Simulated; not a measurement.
## ZnS (F-43m): top mode with the field, highest of q along x, y and z against volume, fitted and tested on a withheld row

The database entry behind the starting cell differs from later determinations by our own check (about 0.1 % short), so it need not match the best structure at ambient conditions.

System: ZnS (F-43m), 1 S and 1 Zn in the cell. From the study “ZnS (F-43m): zone-centre modes under pressure”.

Method: DFT LDA, scalar-relativistic, plane waves, PAW; PAW set soft_1. Settings shared by all rows: cutoff 420 eV. These are harmonic frequencies at zero temperature: anharmonic shifts, linewidths and thermal expansion are left out. The PAW files were made for PBE; the program adapts parts of them to the functional of the run, but their partial waves stay those of PBE, an approximation that was not tested in this session. Only the zone centre was solved, so an instability at another wavevector cannot show here.

Each row is one cell with its response, relaxed at fixed volume as far as symmetry leaves anything free; energies are extrapolated to zero smearing, and E0 is that at rest; shape and atoms are relaxed in each cell where symmetry leaves them free.

Computed values, one withheld:

| volume (Å³/atom) | top mode with the field, highest of q along x, y and z (cm⁻¹) |
| --- | --- |
| 16.718 | 391.84 |
| 17.089 | 382.01 |
| 17.461 | 372.66 |
| 17.832 | 363.73 |
| 18.204 | 355.21 |
| 18.389 | 351.09 |
| 18.575 | 347.05 |
| 18.947 | 339.24 |
| 19.318 | ? |
| 19.69 | 324.54 |

Choose a law, fit it, and give the withheld top mode with the field, highest of q along x, y and z (volume = 19.318 Å³/atom).

**Law.** A mode with a constant Grüneisen parameter γ obeys ln ω = const − γ ln V, a straight line in u = ln(V/18.389). In symbols, ln ω = c0 + c1 u, with top mode with the field, highest of q along x, y and z in cm⁻¹.

**Fit.** Least squares on 9 rows: the means are -0.0169913 for u and 5.88063 for ln ω; the sums about the means are Sxx = 0.0212504 and Sxy = -0.0244681. So c1 = Sxy/Sxx = -1.1514 and c0 = 5.88063 − c1 × (-0.0169913) = 5.86107.

| volume (Å³/atom) | u | ln ω | computed | fit | computed − fit |
| --- | --- | --- | --- | --- | --- |
| 16.718 | -0.095267 | 5.9709 | 391.84 | 391.803 | 0.037 |
| 17.089 | -0.073318 | 5.9454 | 382.01 | 382.026 | -0.016 |
| 17.461 | -0.051783 | 5.9207 | 372.66 | 372.670 | -0.010 |
| 17.832 | -0.030758 | 5.8964 | 363.73 | 363.757 | -0.027 |
| 18.204 | -0.010111 | 5.8727 | 355.21 | 355.211 | -0.001 |
| 18.389 | 0 | 5.8610 | 351.09 | 351.100 | -0.010 |
| 18.575 | 0.010064 | 5.8495 | 347.05 | 347.055 | -0.005 |
| 18.947 | 0.029893 | 5.8267 | 339.24 | 339.221 | 0.019 |
| 19.69 | 0.068358 | 5.7824 | 324.54 | 324.525 | 0.015 |

The slope gives γ = −c1 = 1.15: the frequency falls as the cell expands.

**Prediction.** At volume = 19.318 Å³/atom, u = 0.049285, the fit gives ln ω = 5.8043, so the law predicts 331.731 cm⁻¹. The computed value is 331.74 cm⁻¹, 0.009 above the prediction (under 0.1 % of it). The row lies between fitted rows, so this is an interpolation.

Wall times in the study that this comes from, which may hold more runs than are used here (LDA, ZnS, 2 atoms, cutoff 420 eV), all on 4 threads of Intel Xeon at 2.80GHz (Skylake/Cascade Lake), shared host:

| run | k-mesh | runs | wall time |
| --- | --- | --- | --- |
| cell relaxation | 10×10×10 | 1 | 4.4 s |
| cell relaxation | 12×12×12 | 1 | 3.6 s |
| DFPT phonons and Raman tensors | 12×12×12 | 1 | 72 s |
| SCF | 12×12×12 | 9 | 0.91 to 1 s each |
| DFPT phonons | 12×12×12 | 9 | 23 to 25 s each |

[Hosts, paths, dates, database ids (printed as entryN), source tags and the programs' standing remarks are cut or masked in the printed files.]
